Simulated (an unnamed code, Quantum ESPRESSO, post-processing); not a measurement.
# Tuning the work function of Rh(111), part 2 of 2

Wanted: work-function changes of Rh(111) along a row of adsorbates.

Quantum ESPRESSO 7.5; plane-wave DFT, LDA, GBRV ultrasoft pseudopotentials; geometry by the unnamed code with PAW datasets.

So far. Step 9 (Projections on atomic orbitals, Ag overlayer): The atomic orbitals miss 0.1 % of the occupied states; for empty states the projections can miss much more. Step 10 (Geometry from the unnamed code, Au overlayer): The relaxation lowers the energy by 14 meV an atom. Held were the atoms numbered 1, 2 and 3; the forces quoted are those on the free ones.

## (11) Ground state, Au overlayer

Level of this step: plane-wave DFT, LDA, GBRV ultrasoft pseudopotentials (Quantum ESPRESSO 7.5).

Au.esm.in reads:

```
&control
  prefix = 'Au.esm'
  outdir = './out'
  pseudo_dir = './pseudo'
  calculation = 'scf'
  tprnfor = .true.
/
&system
  ibrav = 0
  nat = 6
  ntyp = 2
  ecutwfc = 40
  ecutrho = 200
  occupations = 'smearing'
  smearing = 'mv'
  degauss = 0.02
  assume_isolated = 'esm'
  esm_bc = 'bc1'
/
&electrons
  conv_thr = 1e-07
  mixing_beta = 0.4
  electron_maxstep = 120
  mixing_mode = 'local-TF'
/
ATOMIC_SPECIES
  Rh  102.9055  rh_lda_v1.4.uspp.F.UPF
  Au  196.9666  au_lda_v1.uspp.F.UPF
CELL_PARAMETERS angstrom
  2.68700576847903 -0.00000000002887 0.00000000000000
  1.34350288426451 2.32701525560373 0.00000000000000
  0.00000000000000 0.00000000000000 27.77572409170000
ATOMIC_POSITIONS crystal
  Rh  0.666666666667 0.666666666667 -0.203437695169
  Rh  0.000000000000 0.000000000000 -0.124450338569
  Rh  0.333333333333 0.333333333333 -0.045462981969
  Rh  0.666666666667 0.666666666667 0.034688034850
  Rh  0.000000000000 0.000000000000 0.113387265808
  Au  0.333333333333 0.333333333333 0.203437695169
K_POINTS automatic
  12 12 1 0 0 0
```

Launch:

```sh
> OMP_NUM_THREADS=1 mpirun -n 4 pw.x -nk 4 -in Au.esm.in > Au.esm.out
```

The run ended without convergence. The estimated SCF accuracy went from 2.98e+03 Ry in the first cycle kept to 381 Ry at best and 1.09e+03 Ry in the last.

More iterations help only where the error still falls; otherwise the mixing, the start or the set-up has to change.

## (12) Geometry from the unnamed code, Pd overlayer

Level of this step: plane-wave DFT, PBE, unnamed-code PAW (unnamed code).

System of this step: Rh(111), 5 layers, one monolayer of Pd on fcc sites. The cell holds 6 atoms: 5 Rh and 1 Pd. Its edges and angles: a = 2.687 Å, b = 2.687 Å, c = 27.776 Å, α = 90.0°, β = 90.0°, γ = 60.0°. It derives from Rh. Vacuum lies along c.

input.yaml reads:

```yaml
crystal:
  lattice:
    - [2.6870057685, 0.0, 0.0]
    - [1.3435028843, 2.3270152556, 0.0]
    - [0.0, 0.0, 27.7757240917]
  atoms:
    - { symbol: Rh, position: [0.6666666667, 0.6666666667, 0.2988220927] }
    - { symbol: Rh, position: [0.0, 0.0, 0.3778094493] }
    - { symbol: Rh, position: [0.3333333333, 0.3333333333, 0.4567968059] }
    - { symbol: Rh, position: [0.6666666667, 0.6666666667, 0.5357841624] }
    - { symbol: Rh, position: [0.0, 0.0, 0.614771519] }
    - { symbol: Pd, position: [0.3333333333, 0.3333333333, 0.6991240986] }
kpoints:
  mp_grid: { grid: [12, 12, 1] }
hamiltonian:
  xc: pbe
scf:
  occupations: { method: fermi_dirac, width: 0.1 }
  convergence: { dr2_threshold: 1.0e-08 }
efield:
  axis: 3
  dipole_correction: true
  ramp_position: 0.97
  ramp_width: 0.04
relax:
  f_tol: 0.01
  constraints: [{ sites: [0, 1, 2] }]
output:
  write_potential: true
  write_density: true
  volumetric_format: npy
```

Launch:

```sh
> dft run input.yaml --threads 4 --pin off --max-ram 8192MiB --backend cpu --events-out ev --progress --plain --runs-dir out
```

It took 14 s on 4 threads; peak memory 0.75 GiB; 50 s of CPU time.

Relaxation path:

| step | energy less that of the first step (eV) | largest force component (eV/Å) |
| --- | --- | --- |
| 1 | 0.0000 | 0.3648 |
| 2 | -0.0052 | 0.2153 |
| 3 | -0.0099 | 0.0238 |
| 4 | -0.0099 | 0.0014 |

Forces are held to the 6 operations that the run works with; a distortion that breaks them can't arise in this run.

The atoms that moved most (Å):

| atom | dx | dy | dz | length |
| --- | --- | --- | --- | --- |
| Rh4 | 0.000 | 0.000 | 0.039 | 0.039 |
| Rh5 | 0.000 | 0.000 | 0.024 | 0.024 |
| Pd6 | 0.000 | 0.000 | -0.015 | 0.015 |

The relaxed structure:

```xyz
6
Lattice="2.6870 0.0000 0.0000 1.3435 2.3270 0.0000 0.0000 0.0000 27.7757" Properties=species:S:1:pos:R:3
Rh    2.6870    1.5513    8.3000
Rh    0.0000    0.0000   10.4939
Rh    1.3435    0.7757   12.6879
Rh    2.6870    1.5513   14.9207
Rh    0.0000    0.0000   17.0995
Pd    1.3435    0.7757   19.4036
```

The relaxation lowers the energy by 2 meV an atom. Held were the atoms numbered 1, 2 and 3; the forces quoted are those on the free ones.

Read from the output:

```
free energy                     : -38986.0583 eV
energy at zero smearing         : -38985.9136 eV
smearing term TS                : 0.2895 eV
Fermi energy                    : 7.925 eV
work function of the upper face : 5.048 eV
work function of the lower face : 5.137 eV
dipole along the normal         : 0.003069 e·Å
```

## (13) SCF with pw.x, Pd overlayer

Level of this step: plane-wave DFT, LDA, GBRV ultrasoft pseudopotentials (Quantum ESPRESSO 7.5).

Pd.esm.in reads:

```
&control
  prefix = 'Pd.esm'
  outdir = './out'
  pseudo_dir = './pseudo'
  calculation = 'scf'
  tprnfor = .true.
/
&system
  ibrav = 0
  nat = 6
  ntyp = 2
  ecutwfc = 40
  ecutrho = 200
  occupations = 'smearing'
  smearing = 'mv'
  degauss = 0.02
  assume_isolated = 'esm'
  esm_bc = 'bc1'
/
&electrons
  conv_thr = 1e-07
  mixing_beta = 0.4
  electron_maxstep = 120
  mixing_mode = 'local-TF'
/
ATOMIC_SPECIES
  Rh  102.9055  rh_lda_v1.4.uspp.F.UPF
  Pd  106.4200  pd_lda_v1.4.uspp.F.UPF
CELL_PARAMETERS angstrom
  2.68700576847903 -0.00000000002887 0.00000000000000
  1.34350288426451 2.32701525560373 0.00000000000000
  0.00000000000000 0.00000000000000 27.77572409170000
ATOMIC_POSITIONS crystal
  Rh  0.666666666667 0.666666666667 -0.199879616980
  Rh  0.000000000000 0.000000000000 -0.120892260380
  Rh  0.333333333333 0.333333333333 -0.041904903780
  Rh  0.666666666667 0.666666666667 0.038484310512
  Rh  -0.000000000000 0.000000000000 0.116926834709
  Pd  0.333333333333 0.333333333333 0.199879616980
K_POINTS automatic
  12 12 1 0 0 0
```

Launch:

```sh
> OMP_NUM_THREADS=1 mpirun -n 4 pw.x -nk 4 -in Pd.esm.in > Pd.esm.out
```

Read from the output:

| Quantity | Value |
| --- | --- |
| free energy | -14359.1259 eV |
| Fermi energy | -5.524 eV |
| vacuum line at the lower end of the cell, over the Fermi level | 5.548 eV |
| vacuum line at the upper end of the cell, over the Fermi level | 5.500 eV |

The potential energy, planar mean oscillates, so the rows of the table below give means over windows of 2.2 Å about each position, cut where the curve ends. Its maxima inside the range that stand out by 2 % of the span (Å: eV): -4.5: -0.342, -2.3: -0.555, 0.0: -0.194, 2.2: -0.594, 4.4: 0.917. Its minima: -5.6: -18.7, -3.4: -19.0, -1.2: -18.9, 1.0: -19.0, 3.2: -18.9, 5.6: -12.9.

Electrostatic potential energy of an electron; zero at the Fermi level. Potential energy, planar mean against z; means over each step:

| z (Å) | potential energy, planar mean (eV) |
| --- | --- |
| -12.79 | 5.55 |
| -10.59 | 5.55 |
| -8.39 | 5.45 |
| -6.19 | -6.74 |
| -3.99 | -9.63 |
| -1.79 | -9.71 |
| 0.41 | -9.46 |
| 2.61 | -9.78 |
| 4.81 | -6.31 |
| 7.01 | 2.03 |
| 9.21 | 5.49 |
| 11.41 | 5.50 |
| 13.61 | 5.50 |

The covered face stands at 5.50 eV against 5.57 eV when clean.

Inside the slab this potential holds the local part of the pseudopotentials, which can be repulsive at the nuclei; only its value in the vacuum has a meaning of its own.

## (14) Projections on atomic orbitals, Pd overlayer

Pd.pdos.in reads:

```
&projwfc
  prefix = 'Pd.esm'
  outdir = './out'
  filpdos = 'Pd.pdos'
  Emin = -13.524
  Emax = -1.524
  DeltaE = 0.1
  ngauss = 0
  degauss = 0.01
/
```

Launch:

```sh
> OMP_NUM_THREADS=1 mpirun -n 4 projwfc.x -in Pd.pdos.in > Pd.pdos.out
```

Read from the output:

| Item | Value |
| --- | --- |
| spilling of the projection | 8.00e-4 |

Projected DOS an atom over height of the atomic layer and energy from the Fermi level. Columns are the atomic layers from the bottom up.

Ten even steps from '_' (0.00 states/eV) to '@' (2.62 states/eV), each cell a mean:
```
..__........
--------::__
##%%%%%%##--
**==--==**==
**++====**##
##==++==++##
**==**++++@@
**========##
@@++++++++%%
####%%%%##@@
++##**##**##
====++++++++
====++====**
========++++
++##==++**++
--######**::
..++++++--__
__........__
____________
____________
____________
____________
```
Columns: height of the atomic layer (Å) from -5.55 to 5.55; rows upwards: energy from the Fermi level (eV) from -8 to 1.4.

The atomic orbitals miss 0.1 % of the occupied states; for empty states the projections can miss much more.

## (15) The series side by side

Against the clean face, with Pauling's electronegativity for orientation:

| overlayer | electronegativity | height over the top plane (Å) | change of work function (eV) | step from the unnamed code's dipole (eV) |
| --- | --- | --- | --- | --- |
| Ag | 1.93 | 2.46 | -0.42 | -0.44 |
| Pd | 2.2 | 2.30 | -0.07 | -0.10 |

All levels:

| level | covered face (eV) | bare face (eV) | unnamed code, covered face (eV) | dipole by the unnamed code (e Å) |
| --- | --- | --- | --- | --- |
| clean | 5.572 | 5.574 | 5.164 | -2.30e-4 |
| Cu | - | - | 4.691 | 0.01565 |
| Ag | 5.154 | 5.542 | 4.726 | 0.01502 |
| Au | - | - | 5.2 | -0.001226 |
| Pd | 5.5 | 5.548 | 5.048 | 0.003069 |

## (16) Worked from the printed numbers

Under Ag the faces differ by -0.39 eV. By the Helmholtz relation p = −Δφ A/180.95 = +0.0134 e Å a cell, or +0.06 D; the unnamed code's dipole is +0.0150 e Å.

## (17) Results

```
work function of the clean face : 5.57 eV
change under Ag                 : -0.42 eV
change under Pd                 : -0.07 eV
```

**Reading.** On a clean face of 5.57 eV the changes run from -0.42 eV (Ag) to -0.07 eV (Pd) (LDA, GBRV ultrasoft). Of 4 overlayers planned, 2 are shown; the others were not run or did not converge. The bare face moves by 0.03 eV over the row; it should not move at all, so the changes above are uncertain by about as much. Full 1×1 monolayers on one site are model structures; at this coverage neighbours depolarise each other, and real layers may take other sites or reconstruct. The upper layers were relaxed under PBE at the tabulated lattice constant. Spin-orbit coupling is left out; depending on the atoms that carry the levels of interest, it can split and shift them by tenths of an eV to an eV or more.

Calculation against experiment:

```
                             quantity  measured  LDA, GBRV ultrasoft, clean
work function (clean (111) face) (eV)      5.46             5.57 (+0.11 eV)
```

Measured values from arxiv:1902.07811 (2019).

**Verdict.** The work function is off by +0.11 eV: good agreement. The grades are ours: good and fair within 3 and 7 % for the work function. Other measurements of the same face can differ from the value quoted by 0.1 to 0.2 eV.

[Logs are printed without paths, hosts, clocks, repeated set-up lines and the standing remarks that a program may print on its own settings, such as how far it seeks lower states.]

[Hosts, paths, dates, database ids (printed as entryN), source tags and the programs' standing remarks are cut or masked in the printed files.]

[Maps of the electrostatic potential energy from the unnamed code leave out the sawtooth potential of an applied field or a dipole correction, so their vacuum need not be flat; planar profiles and work functions include it.]
